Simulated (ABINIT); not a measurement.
# MgTe (F-43m): G0W0 with and without spin-orbit coupling, part 2 of 2

Aim: spinor G0W0 for MgTe (F-43m) beside the scalar-relativistic result.

ABINIT 10.8.3; PBE and many-body steps on it, plane waves. Known limits of the many-body steps: not at the basis limit; screening head approximate; no spin-orbit coupling in some runs.

So far. Step 4 (Scalar-relativistic): The gap on the mesh goes from 2.41 eV to 3.47 eV, a correction of +1.06 eV. Step 5 (Empty states on the mesh, 4×4×4 mesh, 110 bands): On this mesh the gap is 2.144 eV.

## (7) With spin-orbit coupling

This step: G0W0 on PBE with spin-orbit coupling, plane waves, norm-conserving pseudopotentials.

run.abi

```
acell 3*1.0 Angstrom
rprim 
  0.000000000000 3.231998823900 3.231998823900
  3.231998823900 0.000000000000 3.231998823900
  3.231998823900 3.231998823900 0.000000000000
ntypat 2
znucl 12 52
natom 2
typat 1 2
xred 
  0.000000000000 0.000000000000 0.000000000000
  0.750000000000 0.750000000000 0.750000000000
pp_dirpath "pseudos"
pseudos "Mg.upf, Te.upf"
ecut 39
nspinor 2
ngkpt 4 4 4
nshiftk 1
shiftk 0 0 0
kptopt 1
chksymbreak 0
istwfk *1
occopt 1
irdwfk 1
optdriver 4
nband 100
gwcalctyp 0
ecutsigx 39
symsigma 0
nkptgw 1
kptgw 
  0.0000000000 0.0000000000 0.0000000000
bdgw 
  31 42
ecuteps 3.6
irdscr 1
ppmodel 1
indata_prefix "in"
outdata_prefix "out"
tmpdata_prefix "tmp"
```

Started as:

```bash
OMP_NUM_THREADS=1 mpirun -n 8 abinit run.abi > log
```

Numbers of over 12 decimals in the logs are rounded to 6 here.

The program printed:

```text
.Version 10.8.3 of ABINIT. v10.8.2 released Aug 2026.

 Symmetries : space group F-4 3 m (#216); Bravais cF (face-center cubic)
[... echo of the input left out ...]
== DATASET  1 ==================================================================
-   mpi_nproc: 8, omp_nthreads: 1 (-1 if OMP is not activated)

--- !DatasetInfo
iteration_state: {dtset: 1, }
dimensions: {natom: 2, nkpt: 8, mband: 100, nsppol: 1, nspinor: 2, nspden: 1, mpw: 5346, }
cutoff_energies: {ecut:  39.0, pawecutdg:  -1.0, }
electrons: {nelect:   3.40000000E+01, charge:   0.00000000E+00, occopt:   1.00000000E+00, tsmear:   1.00000000E-02, }

 SIGMA: Calculation of the GW corrections

 Based on a program developped by R.W. Godby, V. Olevano, G. Onida, and L. Reining.
 Incorporated in ABINIT by V. Olevano, G.-M. Rignanese, and M. Torrent.
.Using double precision arithmetic ; gwpc =  8

[... cell and pseudopotentials left out ...]
--------------------------------------------------------------------------------

 ==== K-mesh for the wavefunctions ====
 Number of points in the irreducible wedge :     8
[... list of points left out ...]
 Together with 24 symmetry operations and time-reversal symmetry
 yields    64 points in the full Brillouin Zone.

 ==== Q-mesh for screening function ====
 Number of points in the irreducible wedge :     8
[... list of points left out ...]
 Together with 24 symmetry operations and time-reversal symmetry
 yields    64 points in the full Brillouin Zone.

 vcoul_init : cutoff-mode = AUXILIARY_FUNCTION
 q-points for optical limit:   1
     1)      0.000010    0.000020    0.000030
 setmesh: FFT mesh size selected  =    50x   50x   50
          total number of points  =       125000

 Number of electrons calculated from density =   34.0000; Expected =   34.0000
[...]
number of symmetry operations                      24
 number of k-points in BZ                           64
 number of q-points in BZ                           64
 number of frequencies for dSigma/dE                 9
 frequency step for dSigma/dE [eV]                0.25
 number of omega for Sigma on real axis              0
 max omega for Sigma on real axis  [eV]           0.00
 zcut for avoiding poles [eV]                     0.10

 EPSILON^-1 parameters (SCR file):
 dimension of the eps^-1 matrix on file            169
 dimension of the eps^-1 matrix used               169
 number of plane-waves for wavefunctions          5209
 number of bands                                   100
 number of q-points in IBZ                           8
 number of frequencies                               2
 number of real frequencies                          1
 number of imag frequencies                          1

 matrix elements of self-energy operator (all in [eV])

 Perturbative Calculation

--- !SelfEnergy_ee
iteration_state: {dtset: 1, }
kpoint     : [   0.000,    0.000,    0.000, ]
spin       : 1
KS_gap     :    2.144
QP_gap     :    3.191
Delta_QP_KS:    1.047
data: !SigmaeeData |
     Band     E0 <VxcDFT>   SigX SigC(E0)      Z dSigC/dE  Sig(E)    E-E0       E
       31   3.034 -12.466 -14.663   1.695   0.794  -0.259 -12.865  -0.399   2.635
       32   3.034 -12.466 -14.658   1.693   0.794  -0.259 -12.863  -0.397   2.637
       33   3.034 -12.466 -14.676   1.699   0.794  -0.259 -12.872  -0.406   2.627
[...]
41   8.229  -9.107  -4.726  -3.462   0.800  -0.251  -8.372   0.735   8.965
       42   8.229  -9.107  -4.726  -3.461   0.800  -0.251  -8.372   0.736   8.965

== END DATASET(S) ==============================================================
================================================================================

 -outvars: echo values of variables after computation  --------
           etotal      0.0000000000E+00
            nband         100
             nkpt           8
          spgroup         216
 [... the other variables as echoed above ...]

 Calculation completed.
```

Wall time 62 s (8 MPI ranks of Arm Neoverse V1, shared host); peak memory 3 GiB; 8.3 min of CPU time.

This step gave:

```
G0W0 gap on the points computed              : 3.191 eV
starting gap on the mesh                     : 2.144 eV
k of the valence top                         : 0, 0, 0
k of the conduction bottom                   : 0, 0, 0
Z at the valence top                         : 0.794
Z at the conduction bottom                   : 0.814
least direct G0W0 gap on the computed points : 3.191 eV
```

Against G0W0 in ABINIT (4×4×4 mesh, 50 bands, screening to 98 eV, Godby-Needs plasmon pole), the gap moves by −0.278 eV.

## (8) The runs together

Times are wall times on 8 MPI ranks of Arm Neoverse V1, shared host, good to a factor of about two. A run's time includes the screening step that it read.

```
                     run   mesh  bands  screening cutoff (eV)  DFT gap (eV)  gap on the mesh (eV)  direct (eV)  ε∞ used     time
     scalar-relativistic  4×4×4     50                     98         2.410                 3.469        3.469     6.49     13 s
with spin-orbit coupling  4×4×4    100                     98         2.144                 3.191        3.191     6.64  2.4 min
```

## (9) What came out

| Item | Value |
| --- | --- |
| scalar-relativistic | 3.469 eV |
| with spin-orbit coupling | 3.191 eV |
| known limits | not at the basis limit; screening head approximate; no spin-orbit coupling in some runs |

In words: With spin-orbit coupling: −0.278 eV against scalar-relativistic, −0.266 eV of it in the start. Bands and cutoff are finite, so the gap is not at the basis limit. The miss can reach some tenths of an eV and take either sign; the mesh is an error of its own. In the G0W0 runs levels were corrected at 1 k point alone, so a gap called «on the mesh» is the least over those, and an edge elsewhere would be missed. The long-wavelength limit of the screening leaves out the non-local commutator, which shifts ε∞.

[Paths, hosts, dates, memory and timing lines, banners, echoed tables and standing remarks are left out of the program output.]

[Logs are printed without paths, hosts, clocks, repeated set-up lines and the standing remarks that a program may print on its own settings, such as how far it seeks lower states.]

[Runs of the session that timed out or met a known fault of the program may be left out.]

[Hosts, paths, dates, database ids (printed as entryN), source tags and the programs' standing remarks are cut or masked in the printed files.]

[G0W0 gaps are taken among the corrected bands and points alone; a level outside them can change the order at an edge.]

[Where the unnamed code stands beside ABINIT at settings called matched, ABINIT's density can come from a denser mesh and the files from another edition; pairs whose starting gaps differed by over 0.03 eV were left out, so agreement reads better than it is.]
